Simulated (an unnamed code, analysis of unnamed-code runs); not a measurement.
# Does Tl_Cd go to the (001) surface of CaCd2P2?, part 3 of 3

Question: does neutral Tl_Cd prefer the (001) surface of CaCd2P2 or the inside, and by how much? The same defect is put at one site in each of several layers from the top towards the middle of one slab. Model: a cell of 40 host atoms with 1 Cd taken out and 1 Tl put in.

unnamed code; plane-wave PAW DFT, PBEsol and LDA; a slab with vacuum, neutral defects.

So far. Step 2 (The clean slab): On a dense mesh the slab's energy differs by 17 meV an atom, so the supercells take one more k-point along each vector. Step 3 (Does the supercell reconstruct?): Atoms end at most 0.03 Å from the small cell's positions, so the small cell's structure is at least a local minimum.

**5. Energies and states**

Level of this step: plane-wave PAW DFT, PBEsol, periodic cell with vacuum; single point of a neutral defect in a slab on the structure relaxed with PBEsol (unnamed code).

Single points on the relaxed structures give the energies, all at one sampling, and show where the defect's states lie.

Input file layer1_M1.point.pbesol/input.yaml:

```yaml
crystal:
  lattice:
    - [8.584614, 0.0, 0.0]
    - [-4.292306, 7.434494, 0.0]
    - [0.0, 0.0, 25.0]
  atoms:
    - { symbol: Ca, position: [-0.00047831, -0.00026587, 0.36264007] }
    - { symbol: Ca, position: [0.00352245, 0.00789153, 0.6376378] }
[... 3 atom lines left out ...]
    - { symbol: Tl, position: [0.16655744, 0.33389896, 0.7576007] }
[... 3 atom lines left out ...]
    - { symbol: P, position: [0.33109856, 0.1692141, 0.70507107] }
[... 1 atom line left out ...]
    - { symbol: Ca, position: [0.00356051, 0.49679684, 0.63762169] }
[... 7 atom lines left out ...]
    - { symbol: P, position: [0.3311405, 0.66310697, 0.70510368] }
[... 9 atom lines left out ...]
    - { symbol: P, position: [0.83732326, 0.1692702, 0.70507793] }
[... 1 atom line left out ...]
    - { symbol: Ca, position: [0.49227677, 0.49672484, 0.63764554] }
[... 7 atom lines left out ...]
    - { symbol: P, position: [0.83316834, 0.66718278, 0.70632526] }
basis:
  ecutwfc: 420
  xc_grid: 2
hamiltonian:
  xc: pbesol
kpoints:
  mp_grid: { grid: [3, 3, 1] }
magnetization:
  spin_polarized: true
  initial_magnetization: 1
  spin_locking: { lock_magnetization: hard }
scf:
  occupations: { method: fermi_dirac, width: 0.01 }
  max_iter: 100
output:
  forces: true
  eigenvalues: true
  eigenstates: { localisation: true }
  populations: true
  write_density: true
  write_potential: true
  volumetric_format: npy
checkpoint:
  write: "../layer1_M1.point.pbesol.run"
  compress: false
  write_wavefunctions: false
  write_every: 100000
```

Run with:

```console
$ dft run input.yaml --threads 8 --pin off --max-ram 18841MiB --backend cpu --events-out ev --progress --plain --runs-dir out
```

Numbers of over 12 decimals in the logs are rounded to 6 here.

What it wrote:

```text
[...]
Crystal: 40 atoms, lattice volume = 1595.557 Å³
Basis set: ecut = 420 eV, 31229 PW (Γ), exchange–correlation on 120×120×360 points (8 copies of the dense FFT grid, shifted against one another)
Bands: 285, of which v1, the nominal top of the filled ones, is band 237 counted from 1 (236 counted from 0)
Symmetry: 1 space group operations
[...]
k-points: 5 of 9 (time reversal used)
[...]
Starting moments: Σ|m| = 1 μB on 40 of 40 sites
[...]
SCF iter   1: F=—  HF=-160280.488041 eV  |F-HF|=—  |Δ(HF+E_count)|=         —  Δρ=1.71e-2 (↑1.71e-2 ↓1.62e-2)  dr2=5.68e1  dr2_m=3.84e-2  M=1.000 μB ∫|m|=1.075 μB  β_m=0.30  ethr=3.10e-3  ⟨swp⟩=12.7  Hψ=16208  notcnv=0  defer=173
[...]
SCF iter  14: F=-160265.806048 eV  HF=-160265.806048 eV  |F-HF|=3.28e-8  |Δ(HF+E_count)|=   2.05e-8  Δρ=4.34e-7 (↑4.34e-7 ↓4.06e-7)  dr2=4.14e-8  dr2_m=3.87e-10  M=1.000 μB ∫|m|=1.068 μB  ethr=2.11e-11  ⟨swp⟩=23.1  Hψ=25293  notcnv=0
SCF 1 converged in 14 iterations: F = -160265.806048 eV  dr2 = 4.14e-8
[...]
WARN: The output density's exchange-correlation potential varies sharply where the density is thin. Do not read a vacuum level from v_tot or v_xc, or from such a field of the output density. [...]
SCF converged after 14 iterations
[...]
Magnetization: 1.0000 μB (237.0000 up, 236.0000 down)
Absolute magnetization: 1.0638 μB (∫|ρ↑−ρ↓|, with the PAW one-centre terms)
[...]
Per-site moments (μB) at R_I (Å): [(0.000911377, 1.224658), (0.00475625, 1.218795), (0.000594123, 1.045266), [... 37 left out ...]
Free energy (F): -160265.806048 eV
[...]
Internal energy: -160265.804203 eV  (E = F + TS)
E sigma→0 (E₀):  -160265.805125 eV
Entropy (-TS):   -0.001845 eV (-0.046 meV/atom)
Fermi energy:    3.457236 (↑ 3.887278, ↓ 3.456340) eV
[...]
--- Forces (eV/Å), atoms counted from 1 ---
  atom   1  Ca     0.00009003     0.00042652    -0.00114622
  atom   2  Ca     0.00021586    -0.00022231     0.00173721
  [... 3 atoms left out ...]
  atom   6  Tl    -0.00045983    -0.00115406    -0.01897004
  [... 2 atoms left out ...]
  atom   9  P     -0.00002844     0.00074706     0.00486650
  atom  10  P     -0.00196385     0.00086880     0.00125100
  [... 1 atom left out ...]
  atom  12  Ca     0.00095995    -0.00116351     0.00301796
  [... 3 atoms left out ...]
  atom  16  Cd    -0.00181378    -0.00157063    -0.00086044
  [... 3 atoms left out ...]
  atom  20  P     -0.00043721    -0.00253288     0.00003869
  [... 9 atoms left out ...]
  atom  30  P      0.00199391     0.00134591     0.00028809
  [... 1 atom left out ...]
  atom  32  Ca     0.00044782    -0.00007227     0.00148367
  [... 3 atoms left out ...]
  atom  36  Cd     0.00149851    -0.00294554     0.00002503
  [... 4 atoms left out ...]
  max |Σ_I F_I| component: 6.83e-5 eV/Å
--- Band table (eV; the first three rows and the last of 10) ---
[...]
[... further k-points left out ...]
--- Löwdin populations: 40 sites ---
  site symbol       q [e]    m [muB]
     0     Ca      8.4730     0.0003
     1     Ca      8.4534     0.0012
  [... 3 atoms left out ...]
     5     Tl     13.0525     0.2714
  [... 2 atoms left out ...]
     8      P      6.5209     0.0031
     9      P      6.2209     0.1652
  [... 1 atom left out ...]
    11     Ca      8.4534     0.0012
  [... 3 atoms left out ...]
    15     Cd     18.8447    -0.0006
  [... 3 atoms left out ...]
    19      P      6.2206     0.1655
  [... 9 atoms left out ...]
    29      P      6.2207     0.1654
  [... 1 atom left out ...]
    31     Ca      8.4534     0.0012
  [... 3 atoms left out ...]
    35     Cd     18.8447    -0.0006
  [... 4 atoms left out ...]
  spilling = 0.013276 (of n_electrons = 473.000000)
```

Run time: 3.9 min. Hardware: 8 threads of Arm Neoverse V2, shared host; peak memory 14 GiB.

Reading the cycles: dr2 is the Hartree energy of the density residual (eV), the measure of convergence; HF is the Harris–Foulkes estimate of the energy, which meets the free energy F at convergence.

From eigenstates.tsv, first k-point; energies on the run's zero. The participation number counts the atoms that a state is spread over, of 40; bands count from 0.

| spin | band | energy (eV) | occupation | participation | largest share on | share |
| --- | --- | --- | --- | --- | --- | --- |
| down | 231 | 2.646 | 1.00 | 15.9 | P40 | 0.18 |
| down | 232 | 3.238 | 1.00 | 20.6 | P7 | 0.07 |
| down | 233 | 3.238 | 1.00 | 20.6 | P7 | 0.07 |
| down | 234 | 3.442 | 0.81 | 25.2 | P30 | 0.06 |
| down | 235 | 3.442 | 0.80 | 25.2 | P10 | 0.06 |
| down | 236 | 3.461 | 0.39 | 12.2 | Tl6 | 0.17 |
| down | 237 | 4.353 | 0.00 | 19.6 | Cd14 | 0.08 |
| down | 238 | 4.469 | 0.00 | 31.5 | Cd33 | 0.05 |
| down | 239 | 4.734 | 0.00 | 30.1 | Ca11 | 0.06 |
| down | 240 | 4.734 | 0.00 | 30.0 | Ca1 | 0.06 |
| down | 241 | 4.740 | 0.00 | 27.1 | Ca21 | 0.08 |
| up | 231 | 2.622 | 1.00 | 14.5 | P40 | 0.20 |
| up | 232 | 3.208 | 1.00 | 20.7 | P30 | 0.08 |
| up | 233 | 3.208 | 1.00 | 20.7 | P20 | 0.08 |
| up | 234 | 3.276 | 1.00 | 12.7 | Tl6 | 0.16 |
| up | 235 | 3.420 | 1.00 | 24.7 | P17 | 0.06 |
| up | 236 | 3.421 | 1.00 | 24.7 | P27 | 0.06 |
| up | 237 | 4.347 | 0.00 | 19.7 | Cd14 | 0.08 |
| up | 238 | 4.444 | 0.00 | 31.6 | Cd33 | 0.05 |
| up | 239 | 4.724 | 0.00 | 30.7 | Ca11 | 0.05 |
| up | 240 | 4.724 | 0.00 | 30.7 | Ca1 | 0.06 |
| up | 241 | 4.733 | 0.00 | 27.4 | Ca21 | 0.08 |

Löwdin populations of the atoms near the centre, and their excess over far atoms of the same element, which can also hold differences between inequivalent host sites (the log counts sites from 0):

| atom | distance from the centre (Å) | electrons | excess |
| --- | --- | --- | --- |
| Tl6 | 0.73 | 13.052 | - |
| P20 | 2.51 | 6.221 | -0.300 |
| P30 | 2.52 | 6.221 | -0.300 |
| P10 | 2.52 | 6.221 | -0.300 |
| Ca32 | 3.32 | 8.453 | -0.020 |
| Ca12 | 3.32 | 8.453 | -0.020 |
| Ca2 | 3.32 | 8.453 | -0.020 |
| P9 | 3.96 | 6.521 | 0.000 |

The largest moments in the atoms' spheres: Tl6 0.10, P20 0.09, P30 0.09, P10 0.09, Ca22 0.03, P29 0.01 μB.

Spin density in the ca plane at fractional y = 0.334, through the centre, with atoms of Cd and Tl and P within 0.45 Å of it.

Values in units of 1e-2 e/Å³, 12 rows by 16 columns, each cell a mean:
```
 0.0  0.0  0.0  0.0  0.0  0.0  0.0  0.0  0.3  0.3  0.1  0.1  0.0  0.0  0.0  0.0
 0.0  0.0  0.0  0.0  0.0  0.0  0.1  0.2  0.0  0.2  0.0  0.0  0.0  0.0  0.0  0.0
 0.0  0.0  0.0  0.0  0.1  0.1  0.1  0.1  0.0  0.0  0.0  0.0  0.0  0.0  0.0  0.0
 0.0  0.0  0.1  0.1  0.3  0.2  0.2  0.0  0.1  0.3  0.0  0.0  0.0  0.0  0.0  0.0
 0.0  0.0  0.0  0.1  0.3  0.2  0.1  0.0  0.1  0.2  0.0  0.0  0.0  0.0  0.0  0.0
 0.0  0.0  0.0  0.0  0.1  0.1  0.0  0.2  0.0  0.0  0.0  0.0  0.0  0.0  0.0  0.0
 0.0  0.0  0.0  0.0  0.0  0.0  0.1  0.1  0.1  0.3  0.0  0.0  0.0  0.0  0.0  0.0
 0.0  0.0  0.0  0.0  0.0  0.0  0.0  0.0  0.3  0.2  0.2  0.2  0.0  0.0  0.0  0.0
 0.0  0.0  0.0  0.0  0.0  0.0  0.0  0.0  0.1  0.1  2.2  1.3  0.2  0.0  0.0  0.0
 0.0  0.0  0.0  0.0  0.0  0.0  0.0  0.1  0.0 -0.6  1.0  2.7  0.3  0.0  0.0  0.0
 0.0  0.0  0.0  0.0  0.0  0.0  0.0  0.1  0.0 -0.3  1.8  2.5  0.3  0.0  0.0  0.0
 0.0  0.0  0.0  0.0  0.0  0.0  0.0  0.0  0.2  0.1  1.5  0.9  0.1  0.0  0.0  0.0
```
Columns run along c (16.0 Å, from fractional 0.36 to 1.00 of the cell), rows up along a (8.6 Å). Atoms in or near the plane, at fractional coordinates: Cd at (0.46, 0.17), Tl at (0.76, 0.17), P at (0.57, 0.17), Cd at (0.46, 0.67), Cd at (0.73, 0.67), P at (0.57, 0.67).

Valence density in the ca plane at fractional y = 0.334, through the centre, with atoms of Cd and Tl and P within 0.45 Å of it. It is the smooth field of the valence electrons, not physical close to the nuclei.

Ten steps, logarithmic in the rise over the least value, from '0' (0 e/Å³) to '9' (23 e/Å³), each cell a mean:
```
00111110000111100000011111000000000000000000
01111110000111000001111111000000000000000000
00111110000111100000011111000000000000000000
00011111000111111000001111100000000000000000
00001122110111221100001122210000000000000000
00001356421122222100001356520000000000000000
00002588741122222210002589741000000000000000
00012699842122112210002699851000000000000000
00002588731122222210002578741000000000000000
00001245421112222100001245420000000000000000
00001122110111111100001122110000000000000000
00011111000011110000001111100000000000000000
00111110000111100000011111000000000000000000
00111110000111000000111111000000000000000000
00011110000111100000001111100000000000000000
00001111100111111000000111111100000000000000
00001234211112222100000012333210000000000000
00002477631122222110000013565420000000000000
00013699841222122210000024676521000000000000
00012699741222122210000024676421000000000000
00001467521122222110000013455310000000000000
00001233211112221100000011232210000000000000
00011111100111111000000111111000000000000000
```
Columns run along c (16.0 Å, from fractional 0.36 to 1.00 of the cell), rows up along a (8.6 Å). Atoms in or near the plane, at fractional coordinates: Cd at (0.46, 0.17), Tl at (0.76, 0.17), P at (0.57, 0.17), Cd at (0.46, 0.67), Cd at (0.73, 0.67), P at (0.57, 0.67).

Electrostatic potential energy in the ca plane at fractional y = 0.334, through the centre, with atoms of Cd and Tl and P within 0.45 Å of it. With pseudopotentials it is smooth inside the atoms' cores, unlike the true potential.

Ten even steps from '0' (-36 eV) to '9' (8 eV), each cell a mean:
```
88999999999989999888899999999999999999999999
88888999999888999888889899999999999999999999
88899999999888999888899999999999999999999999
89999999999999999998999999999999999999999999
99999877889998888999999877789999999999999999
99998643478985336899998643468999999999999999
99997321358861002799997421248999999999999999
99986310248850001799997310247999999999999999
99997422358861003899997422358999999999999999
99998644579986447999998754579999999999999999
99999887899998889999999887899999999999999999
88999999999999999988899999999999999999999999
88899999999888999888889999999999999999999999
88899999999888999888889999999999999999999999
88999999999989999888899999999999999999999999
99999988899999899999999999888999999999999999
99998755689987668999999997534789999999999999
99997432368862015899999984000379999999999999
99986311248840002899999971000169999999999999
99996311258840002899999972000169999999999999
99997533468973116899999985100489999999999999
99999766789987778999999998645799999999999999
99999988999999999998999999989999999999999999
```
Columns run along c (16.0 Å, from fractional 0.36 to 1.00 of the cell; values clipped at the 3rd and 97th percentile), rows up along a (8.6 Å). Atoms in or near the plane, at fractional coordinates: Cd at (0.46, 0.17), Tl at (0.76, 0.17), P at (0.57, 0.17), Cd at (0.46, 0.67), Cd at (0.73, 0.67), P at (0.57, 0.67).

Against the clean slab and Cd (hcp) and Tl (hcp):

| layer | depth (Å) | total moment (μB) | formation energy (eV) | against the deepest layer (eV) |
| --- | --- | --- | --- | --- |
| 1 | 0.00 | 1 | 0.71 | -0.82 |
| 2 | 4.74 | 1 | 1.52 | 0.00 |

**6. The same structures under LDA**

LDA on the same structures tests whether the order of the layers belongs to the functional.

layer1_M1.point.lda/input.yaml, as its differences from layer1_M1.point.pbesol/input.yaml of step 5:

```diff
@@ -26,3 +26,3 @@
 hamiltonian:
-  xc: pbesol
+  xc: lda
 kpoints:
@@ -35,3 +35,3 @@
   occupations: { method: fermi_dirac, width: 0.01 }
-  max_iter: 100
+  max_iter: 80
 output:
@@ -41,7 +41,4 @@
   populations: true
-  write_density: true
-  write_potential: true
-  volumetric_format: npy
 checkpoint:
-  write: "../layer1_M1.point.pbesol.run"
+  write: "../layer1_M1.point.lda.run"
   compress: false
```

What it wrote:

```text
[...]
Crystal: 40 atoms, lattice volume = 1595.557 Å³
Basis set: ecut = 420 eV, 31229 PW (Γ), exchange–correlation on 120×120×360 points (8 copies of the dense FFT grid, shifted against one another)
Bands: 285, of which v1, the nominal top of the filled ones, is band 237 counted from 1 (236 counted from 0)
Symmetry: 1 space group operations
[...]
k-points: 5 of 9 (time reversal used)
[...]
Starting moments: Σ|m| = 1 μB on 40 of 40 sites
[...]
SCF iter   1: F=—  HF=-158744.765549 eV  |F-HF|=—  |Δ(HF+E_count)|=         —  Δρ=1.74e-2 (↑1.74e-2 ↓1.65e-2)  dr2=5.73e1  dr2_m=3.78e-2  M=1.000 μB ∫|m|=1.037 μB  β_m=0.30  ethr=3.10e-3  ⟨swp⟩=13.0  Hψ=16477  notcnv=0  defer=181
[...]
[... 1 atom left out ...]
  atom  32  Ca     0.00109937     0.00034283     0.01771817
  [... 3 atoms left out ...]
  atom  36  Cd    -0.00689415     0.00208068    -0.17326546
  [... 4 atoms left out ...]
  max |Σ_I F_I| component: 1.33e-4 eV/Å
--- Band table (eV; the first three rows and the last of 10) ---
[...]
[... further k-points left out ...]
--- Löwdin populations: 40 sites ---
  site symbol       q [e]    m [muB]
     0     Ca      8.4739     0.0000
     1     Ca      8.4541     0.0011
  [... 3 atoms left out ...]
     5     Tl     13.0727     0.2485
  [... 2 atoms left out ...]
     8      P      6.5000     0.0066
     9      P      6.2014     0.1626
  [... 1 atom left out ...]
    11     Ca      8.4541     0.0011
  [... 3 atoms left out ...]
    15     Cd     18.8598    -0.0002
  [... 3 atoms left out ...]
    19      P      6.2011     0.1629
  [... 9 atoms left out ...]
    29      P      6.2012     0.1628
  [... 1 atom left out ...]
    31     Ca      8.4541     0.0011
  [... 3 atoms left out ...]
    35     Cd     18.8598    -0.0002
  [... 4 atoms left out ...]
  spilling = 0.013470 (of n_electrons = 473.000000)
[key lines of the parts left out:]
SCF converged after 12 iterations
Magnetization: 1.0000 μB (237.0000 up, 236.0000 down)
Free energy (F): -158729.573073 eV
Fermi energy:    3.244907 (↑ 3.630856, ↓ 3.244907) eV
```

Wall time 3.4 min (8 threads); peak memory 14 GiB.

Against the clean slab and Cd (hcp) and Tl (hcp):

| layer | depth (Å) | total moment (μB) | formation energy (eV) | against the deepest layer (eV) |
| --- | --- | --- | --- | --- |
| 1 | 0.00 | 1 | 0.72 | -0.73 |
| 2 | 4.74 | 1 | 1.45 | 0.00 |

The highest layer obtained now stands −0.73 eV from the deepest, against −0.82 eV before.

**7. What came out**

| Property | Result |
| --- | --- |
| highest less deepest of the layers obtained (PBEsol) | -0.82 eV |
| layer of the lowest energy (PBEsol) | 1 |
| highest less deepest of the layers obtained (LDA) | -0.73 eV |
| layer of the lowest energy (LDA) | 1 |

In words: Under PBEsol Tl_Cd is 0.82 eV lower in layer 1 than in layer 2, 4.7 Å down, so it segregates to the surface. At 600 K the Boltzmann factor between the best layer and the deepest is about 10^7 a site, entropy of vibration left out. The functionals give the same layer as lowest. In layer 2 the held moment leaves filled levels above empty ones of the other spin, so that state is a constrained one and its energy an upper bound. The clean slab's gap at this sampling is 0.87 eV. Limits: neutral states alone; one site a layer, which need not be the same crystallographic site in every layer, at most four layers; one defect on one side of the slab, 8.6 Å from its images and with no dipole correction; the deepest layer of so thin a slab is not yet bulk, and the thickness was not varied; the in-plane lattice is the database's, not relaxed here; no adsorbates, no temperature.

[Logs are printed without paths, hosts, clocks, repeated set-up lines and the standing remarks that a program may print on its own settings, such as how far it seeks lower states.]

[Hosts, paths, dates, database ids (printed as entryN), source tags and the programs' standing remarks are cut or masked in the printed files.]

[Maps of the electrostatic potential energy from the unnamed code leave out the sawtooth potential of an applied field or a dipole correction, so their vacuum need not be flat.]
